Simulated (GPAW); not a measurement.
# TlBr (Pm-3m): dielectric function, part 2 of 2

Aim: the dielectric function of TlBr (Pm-3m), with and without local fields.

GPAW 26.7.0; PBE and many-body steps on it, plane waves.

So far. Step 4 (ALDA response): The static value is 5.93. Step 5 (RPA response, local-field cutoff (8×8×8 mesh, 83 bands …): The static value is 5.65.

### 6. RPA response, fewer bands (8×8×8 mesh, 12 bands, screening to 50 eV, broadening 0.2 eV)

Level of this step: linear response, RPA, on PBE, plane waves, PAW (GPAW).

run.py reads:

```python
import json
import numpy as np
from gpaw.mpi import world
from gpaw.response.df import DielectricFunction

df = DielectricFunction('full.gpw',
    ecut=50,
    nbands=12,
    eta=0.2,
    frequencies={'type': 'nonlinear', 'domega0': 0.05, 'omega2': 10.0},
    intraband=False,
    txt='df.txt')
res = {'optical': {}, 'eels': []}
for d in 'x':
    y0, y = df.get_dielectric_function(direction=d, xc='RPA', filename=None)
    res['optical'][d] = [y0.real, y0.imag, y.real, y.imag]
res['w'] = df.get_frequencies()
for q_c in []:
    res['eels'].append(df.get_eels_spectrum(q_c=q_c, xc='RPA', filename=None))

if world.rank == 0:
    with open('result.json', 'w') as f:
        json.dump(res, f, default=lambda x: x.tolist())
```

On the command line:

```sh
$ mpirun -n 4 gpaw python run.py
```

Numbers of over 12 decimals in the logs are rounded to 6 here.

The log of the run:

```text
Using integrator: PointIntegrator
NonLinearFrequencyDescriptor(from 0.000 to 20.892 eV, 225 points)
Nonperiodic BCs:  [False False False]
Using integrator: PointIntegrator
NonLinearFrequencyDescriptor(from 0.000 to 20.892 eV, 225 points)
Nonperiodic BCs:  [False False False]

Calculating chi0 body with:
    Ground state adapter containing:
    Number of spins: 1
    Number of kpoints: 512
    Number of irreducible kpoints: 35
    Number of completely occupied states: 10
    Number of partially occupied states: 10
    Occupied states memory: 1.220703125 M / cpu

[...]
Number of spins: 1
    Number of kpoints: 512
    Number of irreducible kpoints: 35
    Number of completely occupied states: 10
    Number of partially occupied states: 10
    Occupied states memory: 1.220703125 M / cpu

    Linear response parametrization:
    Number of frequency points: 225
    Planewave cutoff: 50.0
    Number of bands: 12
    Number of planewaves: 57
    Broadening (eta): 0.2
Integrating chi0 head and wings.

Symmetries of q_c:
    Direct symmetries (Uq -> q): 48
    Indirect symmetries (TUq -> q): 0
In total 48 allowed symmetries.

  [... matrices ...]
35 groups of equivalent kpoints. 93.1640625% reduction.

Integral kind: spectral function wings
```

The job ended after 4 s (4 MPI ranks of Intel Xeon Platinum 8559C (Emerald Rapids), shared host; peak memory 0.53 GiB).

This step gave:

| Item | Value |
| --- | --- |
| ε at zero frequency | 4.926 |
| the same without local fields | 5.269 |

### 7. RPA response, scissors (8×8×8 mesh, 83 bands, screening to 50 eV, broadening 0.2 eV)

Changes to run.py since step 6:

```diff
@@ -7,3 +7,3 @@
     ecut=50,
-    nbands=12,
+    nbands=83,
     eta=0.2,
@@ -11,2 +11,3 @@
     intraband=False,
+    eshift=1.0,
     txt='df.txt')
```

On the command line:

```sh
$ mpirun -n 4 gpaw python run.py
```

The log of the run:

```text
Using integrator: PointIntegrator
NonLinearFrequencyDescriptor(from 0.000 to 74.777 eV, 366 points)
Nonperiodic BCs:  [False False False]
Using integrator: PointIntegrator
NonLinearFrequencyDescriptor(from 0.000 to 74.777 eV, 366 points)
Nonperiodic BCs:  [False False False]

Calculating chi0 body with:
    Ground state adapter containing:
    Number of spins: 1
    Number of kpoints: 512
    Number of irreducible kpoints: 35
    Number of completely occupied states: 10
    Number of partially occupied states: 10
    Occupied states memory: 1.220703125 M / cpu

[...]
Number of spins: 1
    Number of kpoints: 512
    Number of irreducible kpoints: 35
    Number of completely occupied states: 10
    Number of partially occupied states: 10
    Occupied states memory: 1.220703125 M / cpu

    Linear response parametrization:
    Number of frequency points: 366
    Planewave cutoff: 50.0
    Number of bands: 83
    Number of planewaves: 57
    Broadening (eta): 0.2
Integrating chi0 head and wings.

Symmetries of q_c:
    Direct symmetries (Uq -> q): 48
    Indirect symmetries (TUq -> q): 0
In total 48 allowed symmetries.

  [... matrices ...]
35 groups of equivalent kpoints. 93.1640625% reduction.

Integral kind: spectral function wings
```

The job ended after 5.3 s (4 MPI ranks; peak memory 1.2 GiB).

Numbers from this step:

| Quantity | Value |
| --- | --- |
| ε at zero frequency | 4.932 |
| the same without local fields | 5.620 |

The static value is 4.93.

### 8. RPA response, no empty band (8×8×8 mesh, 10 bands, screening to 30 eV, broadening 0.2 eV)

Changes to run.py since step 7:

```diff
@@ -6,4 +6,4 @@
 df = DielectricFunction('full.gpw',
-    ecut=50,
-    nbands=83,
+    ecut=30,
+    nbands=10,
     eta=0.2,
@@ -11,3 +11,2 @@
     intraband=False,
-    eshift=1.0,
     txt='df.txt')
```

On the command line:

```sh
$ mpirun -n 4 gpaw python run.py
```

The log of the run:

```text
Using integrator: PointIntegrator
NonLinearFrequencyDescriptor(from 0.000 to 13.848 eV, 177 points)
Nonperiodic BCs:  [False False False]
Using integrator: PointIntegrator
NonLinearFrequencyDescriptor(from 0.000 to 13.848 eV, 177 points)
Nonperiodic BCs:  [False False False]

Calculating chi0 body with:
    Ground state adapter containing:
    Number of spins: 1
    Number of kpoints: 512
    Number of irreducible kpoints: 35
    Number of completely occupied states: 10
    Number of partially occupied states: 10
    Occupied states memory: 1.220703125 M / cpu

[...]
Number of spins: 1
    Number of kpoints: 512
    Number of irreducible kpoints: 35
    Number of completely occupied states: 10
    Number of partially occupied states: 10
    Occupied states memory: 1.220703125 M / cpu

    Linear response parametrization:
    Number of frequency points: 177
    Planewave cutoff: 30.0
    Number of bands: 10
    Number of planewaves: 27
    Broadening (eta): 0.2
Integrating chi0 head and wings.

Symmetries of q_c:
    Direct symmetries (Uq -> q): 48
    Indirect symmetries (TUq -> q): 0
In total 48 allowed symmetries.

  [... matrices ...]
35 groups of equivalent kpoints. 93.1640625% reduction.

Integral kind: spectral function wings
```

It took 3.8 s on 4 MPI ranks; peak memory 0.53 GiB; 14 s of CPU time.

This step gave:

| Item | Value |
| --- | --- |
| ε at zero frequency | 1 |
| the same without local fields | 1 |

The run ended normally, though the input holds a fault or crude settings.

The fault put into this input: no empty band.

### 9. The runs together

Times are wall times on 4 MPI ranks of Intel Xeon Platinum 8559C (Emerald Rapids), shared host, good to a factor of about two.

```csv
run,ε(0),without local fields,time
RPA response,5.68,6.54,14 s
ALDA response,5.93,6.54,7.8 s
"RPA response, local-field cutoff (8×8×8 mesh, 83 bands, screening to 100 eV, broadening 0.2 eV)",5.65,6.54,9.5 s
"RPA response, fewer bands (8×8×8 mesh, 12 bands, screening to 50 eV, broadening 0.2 eV)",4.93,5.27,4 s
"RPA response, scissors (8×8×8 mesh, 83 bands, screening to 50 eV, broadening 0.2 eV)",4.93,5.62,5.3 s
```

### 10. Results

| Quantity | Value |
| --- | --- |
| RPA response | ε(0) 5.68 |
| ALDA response | ε(0) 5.93 |
| RPA response, local-field cutoff (8×8×8 mesh, 83 bands, screening to 100 eV, broadening 0.2 eV) | ε(0) 5.65 |
| RPA response, fewer bands (8×8×8 mesh, 12 bands, screening to 50 eV, broadening 0.2 eV) | ε(0) 4.93 |
| RPA response, scissors (8×8×8 mesh, 83 bands, screening to 50 eV, broadening 0.2 eV) | ε(0) 4.93 |

In the optical limit the electronic ε(0) is 5.68, against 6.54 without local fields. ALDA response: ε(0) = 5.93. RPA response, local-field cutoff (8×8×8 mesh, 83 bands, screening to 100 eV, broadening 0.2 eV): ε(0) = 5.65. RPA response, fewer bands (8×8×8 mesh, 12 bands, screening to 50 eV, broadening 0.2 eV): ε(0) = 4.93. RPA response, scissors (8×8×8 mesh, 83 bands, screening to 50 eV, broadening 0.2 eV): ε(0) = 4.93. ε(0) converges slowly with a Γ-centred mesh, and this one is not shown settled. Unless a shift is named, the levels are those of the density functional, and only a kernel with a long-range part can bind an exciton.

[Paths, hosts, dates, memory and timing lines, banners, echoed tables and standing remarks are left out of the program output.]

[Logs are printed without paths, hosts, clocks, repeated set-up lines and the standing remarks that a program may print on its own settings, such as how far it seeks lower states.]

[Runs of the session that timed out or met a known fault of the program may be left out.]

[Hosts, paths, dates, database ids (printed as entryN), source tags and the programs' standing remarks are cut or masked in the printed files.]
